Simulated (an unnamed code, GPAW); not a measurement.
**Polarisability and absorbance of two-dimensional SnSe2 (model structure)**

Wanted: the polarisability per area and the absorbance of a SnSe2 (model structure) sheet. The structure is a model built here, which may or may not match a known phase. The cell is first relaxed with the unnamed code.

Calculated with GPAW 26.7.0; DFT, revPBE, plane-wave PAW (GPAW data sets), scalar-relativistic, RPA, optical limit.

### 1. Starting point

The cell holds 3 atoms: 1 Sn and 2 Se. Cell: a = 3.369 Å, b = 3.369 Å, c = 29.639 Å, α = 90.0°, β = 90.0°, γ = 120.0°. All Ti replaced by Sn in a single layer of TiSe2. Vacuum lies along c. The height across the vacuum is the one that the program set for its solve, not the one typed.

### 2. Relaxation

Spectra hang on bond lengths, so the cell is first brought to its minimum.

This step: DFT, revPBE, plane-wave PAW, default files, scalar-relativistic, relaxation (unnamed code).

Input file input.yaml:

```yaml
crystal:
  lattice:
    - [3.3689240015, 0.0, 0.0]
    - [-1.6844620007, 2.9175737687, 0.0]
    - [0.0, 0.0, 19.0644416]
  atoms:
    - { symbol: Sn, position: [0.3333333333, 0.6666666667, 0.5] }
    - { symbol: Se, position: [0.0, 0.0, 0.5765731] }
    - { symbol: Se, position: [0.6666666667, 0.3333333333, 0.4234269] }
  periodic: [true, true, false]
kpoints:
  mp_grid: { grid: [8, 8, 1] }
scf:
  occupations: { method: fermi_dirac, width: 0.05 }
hamiltonian:
  xc: revpbe
output:
  forces: true
  stress: true
  write_density: true
  write_potential: true
  elf: true
  volumetric_format: npy
relax:
  f_tol: 0.02
  max_steps: 50
  cell: {}
```

Command:

```sh
dft run input.yaml --threads 1 --pin off --max-ram 4096MiB --backend cpu --events-out ev --progress --plain --runs-dir out
```

Numbers of over 12 decimals in the logs are rounded to 6 here.

Output:

```text
Warning: crystal.periodic: the lattice vector that does not repeat stood 0.000° off the slab's normal, 19.064 Å along it as the deck builds it. The run solves the slab on a vector along the normal, 29.639 Å long, with every atom where it was (on the deck's vector they left 16.14 Å outside them, and the widest stretch free of ions among them is 1.46 Å). A fractional position that the run reports is one of the run's ce [...]
crystal.periodic: the lattice vector that does not repeat stood 0.000° off the slab's normal, 19.064 Å along it as the deck builds it. The run solves the slab on a vector along the normal, 29.639 Å long, with every atom where it was (on the deck's vector they left 16.14 Å outside them, and the widest stretch free of ions among them is 1.46 Å). A fractional position that the run reports is one of the run's cell, which [...]
Engine: dft, x86_64-unknown-linux-gnu
Pseudopotentials: kind: paw
Pseudopotential: Sn, paw, valence charge 14, recommended cutoff 420 eV (normal), Sn.paw
Pseudopotential: Se, paw, valence charge 16, recommended cutoff 420 eV (normal), Se.paw
Functional definition: revPBE
  parameter kappa = 1.245
  parameter beta = 0.066725
  exchange = pbe_x(kappa = kappa, mu = beta*pi^2/3)
  correlation = pbe_c(beta = beta)
Crystal: 3 atoms, lattice volume = 291.327 Å³
Basis set: ecut = 420 eV, 5751 PW (Γ), exchange–correlation on 48×48×400 points (8 copies of the dense FFT grid, shifted against one another)
Bands: 28, of which v1, the nominal top of the filled ones, is band 23 counted from 1 (22 counted from 0)
Symmetry: 12 space group operations
Space group: P-3m1 (ITA 164), of the structure as read, at distance tolerance 6.6e-5 Å
k-points: 10 of 64
Non-local potential: Sn, projectors of the file, l = 0: 2, l = 1: 2, l = 2: 2, l = 3: 2
Non-local potential: Se, projectors of the file, l = 0: 2, l = 1: 2, l = 2: 3, l = 3: 1
PAW form: soft (Blöchl's): semilocal exchange-correlation on the pseudo side does not see the compensation charge
PAW frozen core: Sn, regenerated for the run's functional, and the local potential with it (the file was generated under x = pbe(κ = 0.804, μ = 0.219515), c = pbe(β = 0.066725))
PAW frozen core: Se, regenerated for the run's functional, and the local potential with it (the file was generated under x = pbe(κ = 0.804, μ = 0.219515), c = pbe(β = 0.066725))
PAW one-centre angular grid: Sn, 590 points (default); XC on 64 Gauss nodes
PAW one-centre angular grid: Se, 590 points (default); XC on 64 Gauss nodes
Initial density: superposition of atomic densities (neutral atoms: chi_scale 0, normalization atom), corrected by the library's trained network
Initial wavefunctions: pseudopotential atomic-orbital guess
Functional: x = revpbe(κ = 1.245, μ = 0.219515), c = pbe(β = 0.066725)
SCF iter   1: F=—  HF=-16975.105924 eV  |F-HF|=—  |Δ(HF+E_count)|=         —  Δρ=1.24e-3  dr2=4.73e-3  ethr=1.77e-3  ⟨swp⟩=15.1  Hψ=2114  notcnv=0
preconditioner: auto → Resta (q_TF=auto, 2.006 Å⁻¹)  ε∞=1.4  [insulator: Δε(μ)=0.986 eV  Ē_g=17.374 eV  σ=0.050 eV  W_gap=1.00  n_scr=18 (ndim 8)  ℏωp=11.1 eV  f_vac=0.776  D(μ)=0.00/eV (n_scr^D=0)  ε∞_Penn≈1.4  vacuum switching on, ρ_ref=2.2e-2 e/Å³]
SCF iter   2: F=—  HF=-16975.108744 eV  |F-HF|=—  |Δ(HF+E_count)|=   2.82e-3  Δρ=6.50e-4  dr2=1.99e-3  ethr=1.03e-5  ⟨swp⟩=4.3  Hψ=856  notcnv=0  defer=8
SCF iter   3: F=—  HF=-16975.109312 eV  |F-HF|=—  |Δ(HF+E_count)|=   5.69e-4  Δρ=3.56e-4  dr2=2.95e-4  ethr=4.33e-6  ⟨swp⟩=3.2  Hψ=451  notcnv=0  defer=8
SCF iter   4: F=—  HF=-16975.109964 eV  |F-HF|=—  |Δ(HF+E_count)|=   6.51e-4  Δρ=1.66e-4  dr2=4.80e-5  ethr=6.41e-7  ⟨swp⟩=4.6  Hψ=685  notcnv=0  defer=8
SCF iter   5: F=—  HF=-16975.110023 eV  |F-HF|=—  |Δ(HF+E_count)|=   5.99e-5  Δρ=5.04e-5  dr2=8.68e-6  ethr=1.04e-7  ⟨swp⟩=3.7  Hψ=569  notcnv=0  defer=8
SCF iter   6: F=-16975.110029 eV  HF=-16975.110029 eV  |F-HF|=1.71e-7  |Δ(HF+E_count)|=   5.56e-6  Δρ=5.95e-6  dr2=8.15e-8  ethr=2.17e-10  ⟨swp⟩=15.8  Hψ=3119  notcnv=0
SCF 1 converged in 6 iterations: F = -16975.110029 eV  dr2 = 8.15e-8
  greatest PAW one-centre occupation: 1.000 electrons in one spin orbital (limit 2), on the Se atom at site 2 (counted from 0), in its partial waves of l = 2
relax step   1: F+E_penalty+E_count = -16975.11002918 eV  Δ(F+E_penalty+E_count) = +0.000e0 eV  max|allowed force component| = 5.409e0 eV/Å  Δτ_max = 0.0000 Å  P = +32.251 N/m  Ω = 291.327 Å³  fix = [c, alpha, beta]  reactions: c +0.000 N/m  (6 SCF iters, dr2 threshold 1.00e-7 eV, accepted)
Crystal: 3 atoms, lattice volume = 302.802 Å³
Basis set: ecut = 420 eV, 5895 PW (Γ), exchange–correlation on 48×48×400 points (8 copies of the dense FFT grid, shifted against one another)
Initial density: handed on by an earlier stage of this run
Initial wavefunctions: those handed on with the density
iter 1 solved again at ethr=2.07e-4 eV; its pass at ethr=3.10e-3 eV (dr2=9.52e-2 eV) is discarded
SCF iter   1: F=—  HF=-16976.932200 eV  |F-HF|=—  |Δ(HF+E_count)|=         —  Δρ=5.09e-3  dr2=9.55e-2  ethr=2.07e-4  ⟨swp⟩=2.9  Hψ=2056  notcnv=0
preconditioner: auto → LDOS  [insulator: Δε(μ)=0.386 eV  Ē_g=16.548 eV  σ=0.050 eV  W_gap=0.96  n_scr=18 (ndim 8)  ℏωp=10.9 eV  f_vac=0.762  D(μ)=0.09/eV (n_scr^D=2)  ε∞_Penn≈1.4  β→1.0]
SCF iter   2: F=—  HF=-16976.951414 eV  |F-HF|=—  |Δ(HF+E_count)|=   1.92e-2  Δρ=3.14e-3  dr2=1.68e-1  ethr=2.07e-4  ⟨swp⟩=5.4  Hψ=844  notcnv=0
SCF iter   3: F=—  HF=-16976.915289 eV  |F-HF|=—  |Δ(HF+E_count)|=   3.61e-2  Δρ=1.21e-3  dr2=2.06e-2  ethr=2.07e-4  ⟨swp⟩=4.9  Hψ=661  notcnv=0  defer=2
SCF iter   4: F=—  HF=-16976.911352 eV  |F-HF|=—  |Δ(HF+E_count)|=   3.94e-3  Δρ=2.66e-4  dr2=4.40e-4  ethr=4.49e-5  ⟨swp⟩=3.0  Hψ=494  notcnv=0  defer=4
SCF iter   5: F=—  HF=-16976.911310 eV  |F-HF|=—  |Δ(HF+E_count)|=   4.21e-5  Δρ=6.24e-5  dr2=1.91e-5  ethr=9.56e-7  ⟨swp⟩=3.8  Hψ=603  notcnv=0  defer=4
SCF iter   6: F=—  HF=-16976.911264 eV  |F-HF|=—  |Δ(HF+E_count)|=   4.62e-5  Δρ=1.10e-5  dr2=2.97e-7  ethr=6.52e-10  ⟨swp⟩=15.4  Hψ=3052  notcnv=0
SCF iter   7: F=-16976.911264 eV  HF=-16976.911264 eV  |F-HF|=9.00e-9  |Δ(HF+E_count)|=   1.81e-7  Δρ=2.61e-6  dr2=1.28e-8  ethr=6.45e-10  ⟨swp⟩=12.0  Hψ=2425  notcnv=0
SCF 2 converged in 7 iterations: F = -16976.911264 eV  dr2 = 1.28e-8
relax step   2: F+E_penalty+E_count = -16976.91126387 eV  Δ(F+E_penalty+E_count) = -1.801e0 eV  max|allowed force component| = 1.273e0 eV/Å  Δτ_max = 0.1902 Å  P = +18.066 N/m  Ω = 302.802 Å³  energy of the carried Pulay correction = -1.343e-3 eV  fix = [c, alpha, beta]  reactions: c +0.000 N/m  (7 SCF iters, dr2 threshold 3.00e-7 eV, accepted)
[...]
relax step   4: F+E_penalty+E_count = -16978.09313325 eV  Δ(F+E_penalty+E_count) = -3.729e-1 eV  max|allowed force component| = 1.713e-1 eV/Å  Δτ_max = 0.0125 Å  P = +3.113 N/m  Ω = 364.027 Å³  energy of the carried Pulay correction = -7.719e-3 eV  fix = [c, alpha, beta]  reactions: c +0.000 N/m  (6 SCF iters, dr2 threshold 3.00e-7 eV, accepted)
[...]
relax step   5: F+E_penalty+E_count = -16978.15998176 eV  Δ(F+E_penalty+E_count) = -6.685e-2 eV  max|allowed force component| = 2.861e-2 eV/Å  Δτ_max = 0.0155 Å  P = +0.600 N/m  Ω = 382.785 Å³  energy of the carried Pulay correction = -9.443e-3 eV  fix = [c, alpha, beta]  reactions: c +0.000 N/m  (6 SCF iters, dr2 threshold 3.00e-7 eV, accepted)
[...]
relax step   6: F+E_penalty+E_count = -16978.16264055 eV  Δ(F+E_penalty+E_count) = -2.659e-3 eV  max|allowed force component| = 1.489e-3 eV/Å  Δτ_max = 0.0044 Å  P = +0.045 N/m  Ω = 387.550 Å³  energy of the carried Pulay correction = -9.867e-3 eV  fix = [c, alpha, beta]  reactions: c +0.000 N/m  (5 SCF iters, dr2 threshold 3.00e-7 eV, accepted)
[...]
relax step   7: F+E_penalty+E_count = -16978.17876091 eV  Δ(F+E_penalty+E_count) = -1.612e-2 eV  max|allowed force component| = 2.720e-3 eV/Å  Δτ_max = 0.0000 Å  P = +0.292 N/m  Ω = 387.550 Å³  fix = [c, alpha, beta]  reactions: c +0.000 N/m  stress off target by 2.92e-1 N/m on what of the cell is left free  SCF on the basis re-selected at this cell (its energy is not comparable with the rows above)  (8 SCF iters)
[...]
relax step   8: F+E_penalty+E_count = -16978.17961434 eV  Δ(F+E_penalty+E_count) = -8.534e-4 eV  max|allowed force component| = 6.100e-3 eV/Å  Δτ_max = 0.0051 Å  P = +0.063 N/m  Ω = 390.183 Å³  energy of the carried Pulay correction = -1.096e-4 eV  fix = [c, alpha, beta]  reactions: c +0.000 N/m  (5 SCF iters, dr2 threshold 1.28e-7 eV, accepted)
[...]
relax step   9: F+E_penalty+E_count = -16978.17962875 eV  Δ(F+E_penalty+E_count) = -1.441e-5 eV  max|allowed force component| = 4.810e-5 eV/Å  Δτ_max = 0.0002 Å  P = +0.002 N/m  Ω = 390.760 Å³  energy of the carried Pulay correction = -1.337e-4 eV  fix = [c, alpha, beta]  reactions: c +0.000 N/m  (5 SCF iters, dr2 threshold 5.99e-9 eV, accepted)
iter 1 solved again at ethr=9.24e-7 eV; its pass at ethr=3.10e-3 eV (dr2=4.25e-4 eV) is discarded
SCF iter   1: F=—  HF=-16978.171995 eV  |F-HF|=—  |Δ(HF+E_count)|=         —  Δρ=1.41e-4  dr2=2.29e-6  ethr=9.24e-7  ⟨swp⟩=4.7  Hψ=2653  notcnv=0
preconditioner: auto → Resta (q_TF=auto, 1.910 Å⁻¹)  ε∞=1.6  [insulator: Δε(μ)=0.842 eV  Ē_g=9.487 eV  σ=0.050 eV  W_gap=1.00  n_scr=48 (ndim 8)  ℏωp=7.5 eV  f_vac=0.770  D(μ)=0.00/eV (n_scr^D=0)  ε∞_Penn≈1.6  vacuum switching on, ρ_ref=6.5e-3 e/Å³]
SCF iter   2: F=—  HF=-16978.176953 eV  |F-HF|=—  |Δ(HF+E_count)|=   4.96e-3  Δρ=7.03e-5  dr2=5.03e-7  ethr=4.99e-9  ⟨swp⟩=4.9  Hψ=768  notcnv=0
SCF iter   3: F=—  HF=-16978.179174 eV  |F-HF|=—  |Δ(HF+E_count)|=   2.22e-3  Δρ=2.42e-5  dr2=1.39e-7  ethr=1.09e-9  ⟨swp⟩=3.4  Hψ=450  notcnv=0
SCF iter   4: F=—  HF=-16978.179674 eV  |F-HF|=—  |Δ(HF+E_count)|=   5.01e-4  Δρ=6.46e-6  dr2=3.99e-8  ethr=3.02e-10  ⟨swp⟩=3.7  Hψ=458  notcnv=0
SCF iter   5: F=—  HF=-16978.179756 eV  |F-HF|=—  |Δ(HF+E_count)|=   8.19e-5  Δρ=7.10e-7  dr2=1.64e-9  ethr=8.67e-11  ⟨swp⟩=3.8  Hψ=567  notcnv=0
SCF iter   6: F=—  HF=-16978.179758 eV  |F-HF|=—  |Δ(HF+E_count)|=   2.08e-6  Δρ=1.89e-7  dr2=1.20e-10  ethr=3.56e-12  ⟨swp⟩=3.1  Hψ=577  notcnv=0
SCF iter   7: F=-16978.179759 eV  HF=-16978.179759 eV  |F-HF|=8.85e-9  |Δ(HF+E_count)|=   1.64e-7  Δρ=4.18e-8  dr2=7.55e-12  ethr=1.00e-12  ⟨swp⟩=14.1  Hψ=1795  notcnv=0
SCF 10 converged in 7 iterations: F = -16978.179759 eV  dr2 = 7.55e-12
relax step  10: F+E_penalty+E_count = -16978.17975863 eV  Δ(F+E_penalty+E_count) = -1.299e-4 eV  max|allowed force component| = 3.459e-5 eV/Å  Δτ_max = 0.0000 Å  P = +0.002 N/m  Ω = 390.760 Å³  fix = [c, alpha, beta]  reactions: c +0.000 N/m  stress off target by 1.84e-3 N/m on what of the cell is left free  SCF on the basis re-selected at this cell (its energy is not comparable with the rows above)  (7 SCF iters)
basis re-selected at this cell: Δ(F+E_penalty+E_count) = -1.299e-4 eV, ΔP = -0.001 N/m vs the last step (what re-selecting the basis moved, of the pressure what is left beyond the Pulay correction that the steps carried, after the strain that the cell walked since its last selection, with what the two solves' SCF thresholds leave and, on support functions, any second-order correction that the steps lacked; it is no m [...]
WARN: The output density's exchange-correlation potential varies sharply where the density is thin. Do not read a vacuum level from v_tot or v_xc, or from such a field of the output density. On a cell that repeats whose density bears no net charge and no dipole along the vacuum's axis use v_es (v_loc + v_h of the components); under efield.dipole_correction with no amplitude use v_es + v_field, which holds any externa [...]
SCF converged after 7 iterations
Free energy (F): -16978.179759 eV
Harris-Foulkes:  -16978.179759 eV  (|F-HF|=8.85e-9)
Internal energy: -16978.179727 eV  (E = F + TS)
E sigma→0 (E₀):  -16978.179743 eV
Entropy (-TS):   -0.000032 eV (-0.011 meV/atom)
Fermi energy:    -5.574726 eV
--- Per-component energies (eV) ---
  E_band       = -1495.354113
  E_kinetic    = 421.793709
  E_local      = -89820.821572  (includes V_loc(G=0)·N_el)
  E_nonlocal   = -1225.276859
  E_hartree    = 44670.019210
  E_xc         = -589.162100
  E_vxc        = -288.745450  (∫ρ·V_xc dr)
  E_paw        = -7977.432696  (= ΣΔE_a)
  E_vpaw       = 77.658514  (= ΣTr[D̂ρ^β])
  E_aug_tail   = -0.001195  (compensation charges beyond the density's cutoff)
  E_ewald      = 37543.077616
  E_core_change = -0.375841  (= ΣΔE_core)
  E_smearing   = -0.000032  (= −TS)
  E_closure    = 0.000000  (closes the sum)
  Σ components = -16978.179759   (vs F -16978.179759, Δ=0.00e0)
--- Forces (eV/Å), atoms counted from 1 ---
  atom   1  Sn     0.00000000     0.00000000     0.00000000
  atom   2  Se     0.00000000     0.00000000    -0.00003459
  atom   3  Se    -0.00000000    -0.00000000     0.00003459
  max |Σ_I F_I| component: 1.39e-17 eV/Å
--- 2D stress c σ (N/m, compression-positive) ---
        0.001836      -0.000000      -0.000000
       -0.000000       0.001836      -0.000000
       -0.000000      -0.000000       0.000000
  P = ½ c Tr σ = 0.0018 N/m
--- Band table (eV; the first three rows and the last of 10) ---
  k-point 0: bands = [... 19 lower, -6.4740, -6.4740, -6.1086, -6.1086, -4.5252, -2.9350, -1.4551, -1.4551, ... 1 higher]
  k-point 1: bands = [... 19 lower, -6.9160, -6.8892, -6.7286, -6.0189, -3.9598, -2.2815, -1.4931, -1.1376, ... 1 higher]
  k-point 2: bands = [... 19 lower, -7.7309, -7.4990, -6.7040, -6.1001, -4.2147, -1.9330, -0.5840, -0.5500, ... 1 higher]
  k-point 9: bands = [... 19 lower, -9.2596, -8.7415, -6.8378, -6.6136, -4.2236, -0.8022, -0.6227, 0.2573, ... 1 higher]
  the weakly bound empty levels are not read free of the cell's end (no_gap_told)
--- Relaxed structure (8 steps of the walk, 8 accepted, 2 SCFs on fresh bases) ---
  F+E_penalty+E_count = -16978.17975863 eV   max|allowed force component| = 3.459e-5 eV/Å   (the final SCF, on the basis selected at the relaxed cell)
  cell:  # Å, volume = 390.7596 Å³
    - [3.901715, -3.3432953620274856e-11, 0]
    - [-1.950858, 3.378985, 0]
    - [0, 0, 29.639294]
  atoms:
    - { symbol: Sn, position: [0.333333, 0.666667, 0.321608] }
    - { symbol: Se, position: [4.32487175224831e-18, 8.649743504599331e-19, 0.375462] }
    - { symbol: Se, position: [0.666667, 0.333333, 0.267753] }
```

Run time: 45 s. Hardware: 1 thread of Intel Xeon 6975P-C (Granite Rapids), shared host; peak memory 0.64 GiB.

With the open boundary the program solves in a cell lengthened to 29.6 Å along the normal; volumes below are of that cell.

The steps of the relaxation:

```tsv
step	energy less that of the first step (eV)	largest force component (eV/Å)	volume (Å³)
1	0.0000	5.4094	291.33
2	-1.8012	1.2729	302.80
3	-2.6102	0.6539	332.98
4	-2.9831	0.1713	364.03
5	-3.0500	0.0286	382.79
6	-3.0526	0.0015	387.55
7*	-3.0687	0.0027	387.55
8	-3.0696	0.0061	390.18
9	-3.0696	0.0000	390.76
10*	-3.0697	0.0000	390.76
```

Relaxation steps marked * repeat the geometry before them on a plane-wave basis chosen anew for their cell, so energy and pressure can jump there.

Forces are held to the 12 operations that the run works with; a distortion that breaks them can't arise in this run.

```tsv
cell as run	before	after	change
a (Å)	3.369	3.902	+15.8 %
b (Å)	3.369	3.902	+15.8 %
```

The atoms that moved most (Å, along periodic axes as changes of fractional coordinates times the final cell, across vacuum about the mean position):

```tsv
atom	dx	dy	dz	length
Se2	0.000	0.000	0.136	0.136
Se3	0.000	0.000	-0.136	0.136
```

Final coordinates:

```
Sn Se
1.0
     3.90172    0.00000    0.00000
    -1.95086    3.37898    0.00000
     0.00000    0.00000   29.63929
Sn Se
1 2
Direct
  0.33333 0.66667 0.32161
  0.00000 0.00000 0.37546
  0.66667 0.33333 0.26775
```

The relaxation ends with a largest force component of 3.5e-5 eV/Å.

[end of part 1 of 2]

[Machine, clock and banner lines and Python warnings are left out of the logs.]

[Logs are printed without paths, hosts, clocks, repeated set-up lines and the standing remarks that a program may print on its own settings, such as how far it seeks lower states.]

[Hosts, paths, dates, database ids (printed as entryN), source tags and the programs' standing remarks are cut or masked in the printed files.]
